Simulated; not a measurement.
# SrNbO3 (Pm-3m): a soft mode frozen in, part 2 of 3

Wanted: the energy along a soft mode of SrNbO3 (Pm-3m) and the structure at the end.

DFT PBEsol, scalar-relativistic, plane waves, PAW; PAW set soft_1.

So far, highest frequency on the path or at a solved wavevector (cm⁻¹): step 2 (phonons on a q mesh) 772. Also lowest frequency on the path (cm⁻¹): step 2 -95.3.

**4. The mode frozen in, largest atomic shift 0.22 Å**

The atoms are moved along the unstable eigenvector, the largest shift by 0.22 Å, with the cell fixed.

input.yaml reads:

```yaml
crystal:
  lattice:
    - [-4.0179897552, 0.0, 0.0]
    - [0.0, -4.0179897552, -4.0179897552]
    - [0.0, -4.0179897552, 4.0179897552]
  atoms:
    - { symbol: Sr, position: [0.5, 0.0, 0.5] }
    - { symbol: Sr, position: [0.5, 0.5, 0.0] }
    - { symbol: Nb, position: [0.0, 0.0, 0.0] }
    - { symbol: Nb, position: [0.0, 0.5, 0.5] }
    - { symbol: O, position: [1.0, 0.2773768742, 0.2226231258] }
    - { symbol: O, position: [1.0, 0.7226231258, 0.7773768742] }
    - { symbol: O, position: [0.0, 0.7773768742, 0.2773768742] }
    - { symbol: O, position: [0.0, 0.2226231258, 0.7226231258] }
    - { symbol: O, position: [0.5, 1.0, 0.0] }
    - { symbol: O, position: [0.5, 0.5, 0.5] }
kpoints:
  mp_grid: { grid: [10, 6, 6] }
hamiltonian:
  xc: pbesol
  pseudopotentials: { kind: paw, paw: { folder: soft_1 }, xc_functional: pbe }
scf:
  occupations: { method: methfessel_paxton, width: 0.2 }
output:
  forces: true
  stress: true
  eigenvalues: true
```

Run with:

```bash
$ dft run input.yaml --threads 4 --pin off --max-ram 10240MiB --backend cpu --events-out ev --progress --plain --runs-dir out
```

Numbers of over 12 decimals in the logs are rounded to 6 here.

Output:

```text
[...]
Crystal: 10 atoms, lattice volume = 129.735 Å³
Basis set: ecut = 420 eV, 2569 PW (Γ), exchange–correlation on 54×80×80 points (8 copies of the dense FFT grid, shifted against one another)
Bands: 51, of which v1, the nominal top of the filled ones, is band 41 counted from 1 (40 counted from 0)
Symmetry: 16 space group operations
[...]
k-points: 60 of 360
[...]
k-point 0: bands = [... 37 lower, 9.5211, 9.5418, 9.6189, 12.3297, 12.3297, 12.4170, 14.9538, 14.9538, ... 6 higher]
  k-point 1: bands = [... 37 lower, 9.3058, 9.4658, 9.6064, 12.5146, 12.5701, 12.7714, 14.7913, 14.8096, ... 6 higher]
  k-point 2: bands = [... 37 lower, 9.1015, 9.2898, 9.4695, 13.0060, 13.1414, 13.4989, 14.3262, 14.4040, ... 6 higher]
  k-point 59: bands = [... 37 lower, 8.8086, 9.8175, 9.8175, 14.8771, 14.8771, 15.0850, 15.0850, 15.9187, ... 6 higher]
[key lines of the parts left out:]
SCF converged after 9 iterations
Free energy (F): -19354.453579 eV
Fermi energy:    13.611972 eV
P = ⅓ Tr σ = -0.7792 GPa (-7.792 kbar)
```

The job ended after 3.4 s (4 threads of Intel Xeon 6975P-C (Granite Rapids), shared host; peak memory 0.68 GiB; 13 s of CPU time).

This step gave:

| Item | Value |
| --- | --- |
| pressure | -0.7792 GPa |
| energy from the undistorted cell | -2.843 meV/atom |

The energy, extrapolated to zero smearing, is -2.84 meV/atom against the undistorted cell.

The run ends at a pressure of -0.78 GPa, with forces up to 0.013 eV/Å.

**5. Energy along the mode, all amplitudes (two of the runs are shown above)**

An imaginary frequency means negative curvature, so the energy should fall and then rise again as anharmonic terms take over.

This step gave:

| Quantity | Value |
| --- | --- |
| depth at the lowest point sampled | 2.843 meV/atom |
| largest atomic shift at that point | 0.22 Å |

Energy from the parent against largest atomic shift:

```tsv
largest atomic shift (Å)	energy from the parent (meV/atom)
0.000	0
0.040	-0.17
0.080	-0.647
0.140	-1.71
0.220	-2.84
0.320	-0.781
0.450	16.2
```

Displacement at unit largest shift by atom:

```tsv
atom	x (Å)	y (Å)	z (Å)	size
Sr1	0.00	0.00	0.00	0.00
Sr2	0.00	0.00	0.00	0.00
Nb3	0.00	0.00	0.00	0.00
Nb4	0.00	0.00	0.00	0.00
O5	0.00	0.00	-1.00	1.00
O6	0.00	0.00	1.00	1.00
O7	0.00	-1.00	0.00	1.00
O8	0.00	1.00	0.00	1.00
O9	0.00	0.00	0.00	0.00
O10	0.00	0.00	0.00	0.00
```

The lowest of the steps tried is at 0.22 Å, 2.84 meV/atom below the parent; the bottom of the well need not coincide with a step.

**6. Relaxation from the frozen mode**

Starting from the lowest point found, all atoms and the cell are let go, so that strain and other modes of the same symmetry can join in.

Edit input.yaml of step 4 so:

```diff
@@ -27 +27,6 @@
   eigenvalues: true
+relax:
+  adjacent_minimum: "off"
+  f_tol: 0.002
+  max_steps: 120
+  cell: { stress_tol: 0.03 }
```

Output:

```text
[...]
Crystal: 10 atoms, lattice volume = 129.735 Å³
Basis set: ecut = 420 eV, 2569 PW (Γ), exchange–correlation on 54×80×80 points (8 copies of the dense FFT grid, shifted against one another)
Bands: 51, of which v1, the nominal top of the filled ones, is band 41 counted from 1 (40 counted from 0)
Symmetry: 16 space group operations
[...]
k-points: 60 of 360
[...]
SCF iter   1: F=—  HF=-19355.784458 eV  |F-HF|=—  |Δ(HF+E_count)|=         —  Δρ=5.79e-2  dr2=5.18e0  ethr=3.10e-3  ⟨swp⟩=13.1  Hψ=17668  notcnv=0
[...]
SCF iter   9: F=-19354.453579 eV  HF=-19354.453579 eV  |F-HF|=1.24e-10  |Δ(HF+E_count)|=   1.67e-7  S|Δr|=    0.00e0  Δρ=4.59e-6  dr2=3.04e-8  ethr=1.22e-10  ⟨swp⟩=16.1  Hψ=17426  notcnv=0
SCF 1 converged in 9 iterations: F = -19354.453579 eV  dr2 = 3.04e-8
[...]
relax step   1: F+E_penalty+E_count = -19354.45357867 eV  Δ(F+E_penalty+E_count) = +0.000e0 eV  max|allowed force component| = 1.348e-2 eV/Å  Δτ_max = 0.0000 Å  P = -0.779 GPa  Ω = 129.735 Å³  (9 SCF iters, dr2 threshold 1.00e-7 eV, accepted)
Crystal: 10 atoms, lattice volume = 128.941 Å³
Basis set: ecut = 420 eV, 2521 PW (Γ), exchange–correlation on 54×80×80 points (8 copies of the dense FFT grid, shifted against one another)
[...]
iter 1 solved again at ethr=1.66e-6 eV; its pass at ethr=3.10e-3 eV (dr2=1.36e-3 eV) is discarded
[...]
SCF iter   5: F=-19354.465385 eV  HF=-19354.465385 eV  |F-HF|=7.35e-8  |Δ(HF+E_count)|=   1.24e-6  S|Δr|=    0.00e0  Δρ=1.24e-5  dr2=3.49e-7  ethr=1.22e-9  ⟨swp⟩=10.0  Hψ=15194  notcnv=0
SCF 2 converged in 5 iterations: F = -19354.465385 eV  dr2 = 3.49e-7
relax step   2: F+E_penalty+E_count = -19354.46538489 eV  Δ(F+E_penalty+E_count) = -1.181e-2 eV  max|allowed force component| = 3.230e-2 eV/Å  Δτ_max = 0.0112 Å  P = +0.272 GPa  Ω = 128.941 Å³  energy of the carried Pulay correction = +1.665e-3 eV  (5 SCF iters, dr2 threshold 1.00e-6 eV, accepted)
Crystal: 10 atoms, lattice volume = 129.002 Å³
[...]
SCF iter   5: F=-19354.468683 eV  HF=-19354.468683 eV  |F-HF|=1.03e-7  |Δ(HF+E_count)|=   6.90e-7  S|Δr|=    0.00e0  Δρ=1.31e-5  dr2=2.97e-7  ethr=1.22e-9  ⟨swp⟩=9.5  Hψ=15093  notcnv=0
SCF 3 converged in 5 iterations: F = -19354.468683 eV  dr2 = 2.97e-7
relax step   3: F+E_penalty+E_count = -19354.46868334 eV  Δ(F+E_penalty+E_count) = -3.298e-3 eV  max|allowed force component| = 3.184e-2 eV/Å  Δτ_max = 0.0174 Å  P = +0.018 GPa  Ω = 129.002 Å³  energy of the carried Pulay correction = +1.536e-3 eV  (5 SCF iters, dr2 threshold 1.00e-6 eV, accepted)
[...]
relax step   4: F+E_penalty+E_count = -19354.47080323 eV  Δ(F+E_penalty+E_count) = -2.120e-3 eV  max|allowed force component| = 1.205e-2 eV/Å  Δτ_max = 0.0239 Å  P = +0.093 GPa  Ω = 128.807 Å³  energy of the carried Pulay correction = +1.946e-3 eV  (6 SCF iters, dr2 threshold 9.20e-8 eV, accepted)
[...]
relax step   5: F+E_penalty+E_count = -19354.47097449 eV  Δ(F+E_penalty+E_count) = -1.713e-4 eV  max|allowed force component| = 1.607e-3 eV/Å  Δτ_max = 0.0087 Å  P = -0.020 GPa  Ω = 128.829 Å³  energy of the carried Pulay correction = +1.900e-3 eV  (5 SCF iters, dr2 threshold 1.05e-7 eV, accepted)
[...]
relax step   6: F+E_penalty+E_count = -19354.47098995 eV  Δ(F+E_penalty+E_count) = -1.546e-5 eV  max|allowed force component| = 1.201e-4 eV/Å  Δτ_max = 0.0016 Å  P = +0.000 GPa  Ω = 128.826 Å³  energy of the carried Pulay correction = +1.907e-3 eV  (5 SCF iters, dr2 threshold 5.06e-9 eV, accepted)
[...]
relax step   7: F+E_penalty+E_count = -19354.46956943 eV  Δ(F+E_penalty+E_count) = +1.421e-3 eV  max|allowed force component| = 1.052e-4 eV/Å  Δτ_max = 0.0000 Å  P = -0.022 GPa  Ω = 128.826 Å³  stress off target by 4.65e-2 GPa  SCF on the basis re-selected at this cell (its energy is not comparable with the rows above)  (6 SCF iters)
[...]
relax step   8: F+E_penalty+E_count = -19354.46962447 eV  Δ(F+E_penalty+E_count) = -5.504e-5 eV  max|allowed force component| = 5.628e-5 eV/Å  Δτ_max = 0.0009 Å  P = +0.003 GPa  Ω = 128.803 Å³  energy of the carried Pulay correction = +4.709e-5 eV  (5 SCF iters, dr2 threshold 5.40e-9 eV, accepted)
[...]
SCF iter   6: F=-19354.469604 eV  HF=-19354.469604 eV  |F-HF|=3.64e-12  |Δ(HF+E_count)|=    0.00e0  S|Δr|=    0.00e0  Δρ=1.72e-7  dr2=1.40e-11  ethr=1.00e-12  ⟨swp⟩=4.0  Hψ=9603  notcnv=0
SCF 9 converged in 6 iterations: F = -19354.469604 eV  dr2 = 1.40e-11
relax step   9: F+E_penalty+E_count = -19354.46960370 eV  Δ(F+E_penalty+E_count) = +2.078e-5 eV  max|allowed force component| = 5.314e-5 eV/Å  Δτ_max = 0.0000 Å  P = +0.002 GPa  Ω = 128.803 Å³  stress off target by 3.09e-3 GPa  SCF on the basis re-selected at this cell (its energy is not comparable with the rows above)  (6 SCF iters)
[...]
SCF converged after 6 iterations
[...]
Free energy (F): -19354.469604 eV
[...]
Internal energy: -19354.473871 eV  (E = F + TS)
E sigma→0 (E₀):  -19354.470670 eV
Entropy (-TS):   0.004267 eV (0.427 meV/atom)
Fermi energy:    13.701021 eV
[...]
--- Forces (eV/Å), atoms counted from 1 ---
  atom   1  Sr     0.00000000    -0.00000000     0.00000000
  atom   2  Sr    -0.00000000     0.00000000     0.00000000
  atom   3  Nb     0.00000000     0.00000000    -0.00000000
  atom   4  Nb     0.00000000    -0.00000000    -0.00000000
  atom   5  O     -0.00000000    -0.00000000    -0.00005314
  atom   6  O      0.00000000     0.00000000     0.00005314
  atom   7  O     -0.00000000    -0.00005314     0.00000000
  atom   8  O      0.00000000     0.00005314    -0.00000000
  atom   9  O      0.00000000     0.00000000     0.00000000
  atom  10  O      0.00000000     0.00000000    -0.00000000
  max |Σ_I F_I| component: 5.42e-20 eV/Å
--- Stress (GPa, compression-positive) ---
        0.003089       0.000000       0.000000
        0.000000       0.002095      -0.000000
        0.000000      -0.000000       0.002095
  P = ⅓ Tr σ = 0.0024 GPa (0.024 kbar)
--- Band table (eV; the first three rows and the last of 60) ---
  k-point 0: bands = [... 37 lower, 9.6106, 9.6106, 9.6111, 12.3940, 12.3940, 12.5798, 15.0545, 15.0545, ... 6 higher]
  k-point 1: bands = [... 37 lower, 9.4007, 9.5323, 9.6287, 12.5840, 12.6388, 12.9350, 14.8949, 14.9081, ... 6 higher]
  k-point 2: bands = [... 37 lower, 9.2184, 9.3509, 9.5428, 13.0871, 13.2181, 13.6619, 14.4310, 14.4973, ... 6 higher]
  k-point 59: bands = [... 37 lower, 8.9011, 9.8561, 9.8561, 14.9438, 14.9438, 15.0780, 15.0780, 15.9700, ... 6 higher]
--- Relaxed structure (7 steps of the walk, 7 accepted, 2 SCFs on fresh bases) ---
  F+E_penalty+E_count = -19354.46960370 eV   max|allowed force component| = 5.314e-5 eV/Å   (the final SCF, on the basis selected at the relaxed cell)
  cell:  # Å, volume = 128.8031 Å³
    - [-4.048954, 0, 0]
    - [0, -3.988198, -3.988198]
    - [0, -3.988198, 3.988198]
  atoms:
    - { symbol: Sr, position: [0.5, 0.0, 0.500000] }
    - { symbol: Sr, position: [0.5, 0.500000, 0.0] }
    - { symbol: Nb, position: [0, 0, 0] }
    - { symbol: Nb, position: [0, 0.500000, 0.500000] }
    - { symbol: O, position: [1.0, 0.284906, 0.215094] }
    - { symbol: O, position: [1.0, 0.715094, 0.784906] }
    - { symbol: O, position: [0, 0.784906, 0.284906] }
    - { symbol: O, position: [0, 0.215094, 0.715094] }
    - { symbol: O, position: [0.5, 1.000000, 0.0] }
    - { symbol: O, position: [0.5, 0.500000, 0.500000] }
```

Run time: 28 s. Hardware: 4 threads; peak memory 0.72 GiB; 1.8 min of CPU time.

Step by step:

```tsv
step	energy less that of the first step (eV)	largest force component (eV/Å)	pressure (GPa)	volume (Å³)
1	0.0000	0.0135	-0.78	129.73
2	-0.0118	0.0323	0.27	128.94
3	-0.0151	0.0318	0.02	129.00
4	-0.0172	0.0121	0.09	128.81
5	-0.0174	0.0016	-0.02	128.83
6	-0.0174	0.0001	0.00	128.83
7*	-0.0160	0.0001	-0.02	128.83
8	-0.0160	0.0001	0.00	128.80
9*	-0.0160	0.0001	0.00	128.80
```

Relaxation steps marked * repeat the geometry before them on a plane-wave basis chosen anew for their cell, so energy and pressure can jump there.

Forces are held to the 16 operations that the run works with; a distortion that breaks them can't arise in this run.

```tsv
cell as run	before	after	change
a (Å)	4.018	4.049	+0.8 %
b (Å)	5.682	5.640	-0.7 %
c (Å)	5.682	5.640	-0.7 %
volume (Å³/atom)	12.97	12.88	-0.7 %
```

The atoms that moved most (Å, as changes of fractional coordinates times the final cell):

```tsv
atom	dx	dy	dz	length
O8	0.000	0.060	0.000	0.060
O7	0.000	-0.060	0.000	0.060
O6	0.000	0.000	0.060	0.060
O5	0.000	0.000	-0.060	0.060
```

The relaxed structure:

```cif
data_structure
_symmetry_space_group_name_H-M 'P 1'
_symmetry_Int_Tables_number 1
_cell_length_a 4.0490
_cell_length_b 5.6402
_cell_length_c 5.6402
_cell_angle_alpha 90.000
_cell_angle_beta 90.000
_cell_angle_gamma 90.000
_cell_volume 128.80
loop_
_atom_site_label
_atom_site_type_symbol
_atom_site_fract_x
_atom_site_fract_y
_atom_site_fract_z
_atom_site_occupancy
Sr1 Sr 0.50000 0.00000 0.50000 1
Sr2 Sr 0.50000 0.50000 0.00000 1
Nb3 Nb 0.00000 0.00000 0.00000 1
Nb4 Nb 0.00000 0.50000 0.50000 1
O5 O 0.00000 0.28491 0.21509 1
O6 O 0.00000 0.71509 0.78491 1
O7 O 0.00000 0.78491 0.28491 1
O8 O 0.00000 0.21509 0.71509 1
O9 O 0.50000 0.00000 0.00000 1
O10 O 0.50000 0.50000 0.50000 1
```

This step gave:

```
pressure        : 0.002427 GPa
volume per atom : 12.88 Å³
```

The distorted start has space group P4/mbm; the relaxation ends in P4/mbm.

**7. The new phase in its own primitive cell**

The relaxed structure is symmetrised, reduced to its primitive cell and relaxed tightly, as its phonons need.

input.yaml, the sections that differ from step 6:

```yaml
crystal:
  lattice:
    - [5.6401639942, 0.0, 0.0]
    - [0.0, 5.6401639942, 0.0]
    - [0.0, 0.0, 4.0489542353]
  atoms:
    - { symbol: Sr, position: [0.0, 0.5, 0.5] }
    - { symbol: Sr, position: [0.5, 0.0, 0.5] }
    - { symbol: Nb, position: [0.0, 0.0, 0.0] }
    - { symbol: Nb, position: [0.5, 0.5, 0.0] }
    - { symbol: O, position: [0.2849063562, 0.2150936438, 0.0] }
    - { symbol: O, position: [0.7150936438, 0.7849063562, 0.0] }
    - { symbol: O, position: [0.7849063562, 0.2849063562, 0.0] }
    - { symbol: O, position: [0.2150936438, 0.7150936438, 0.0] }
    - { symbol: O, position: [0.0, 0.0, 0.5] }
    - { symbol: O, position: [0.5, 0.5, 0.5] }
kpoints:
  mp_grid: { grid: [6, 6, 10] }
relax:
  adjacent_minimum: "off"
  f_tol: 0.001
  max_steps: 60
  cell: { stress_tol: 0.01 }
# hamiltonian, scf, output: as in step 6
```

Output:

```text
[...]
Crystal: 10 atoms, lattice volume = 128.803 Å³
Basis set: ecut = 420 eV, 2513 PW (Γ), exchange–correlation on 80×80×60 points (8 copies of the dense FFT grid, shifted against one another)
Bands: 51, of which v1, the nominal top of the filled ones, is band 41 counted from 1 (40 counted from 0)
Symmetry: 16 space group operations
[...]
k-points: 60 of 360
[...]
- { symbol: Sr, position: [0.5, 0.0, 0.5] }
    - { symbol: Nb, position: [0.0, 0.0, 0.0] }
    - { symbol: Nb, position: [0.5, 0.5, 0.0] }
    - { symbol: O, position: [0.284906, 0.2150936438, 0.0] }
    - { symbol: O, position: [0.7150936438, 0.784906, 0.0] }
    - { symbol: O, position: [0.784906, 0.284906, 0.0] }
    - { symbol: O, position: [0.2150936438, 0.7150936438, 0.0] }
    - { symbol: O, position: [0.0, 0.0, 0.5] }
    - { symbol: O, position: [0.5, 0.5, 0.5] }
[key lines of the parts left out:]
SCF converged after 7 iterations
Free energy (F): -19354.469604 eV
Fermi energy:    13.701020 eV
P = ⅓ Tr σ = 0.0024 GPa (0.024 kbar)
```

Wall time 7.4 s (4 threads); peak memory 0.7 GiB.

Little changed from the start: no atom moved by 0.005 Å and no cell edge by 0.1 %.

Numbers from this step:

| Item | Value |
| --- | --- |
| pressure | 0.002426 GPa |

The largest force component left is 0.038 meV/Å and the pressure is 0.002 GPa, within the tolerances set. The cell now holds 12.88 Å³/atom.

(Continued in part 3 of 3.)

[Logs are printed without paths, hosts, clocks, repeated set-up lines and the standing remarks that a program may print on its own settings, such as how far it seeks lower states.]

[Hosts, paths, dates, database ids (printed as entryN), source tags and the programs' standing remarks are cut or masked in the printed files.]
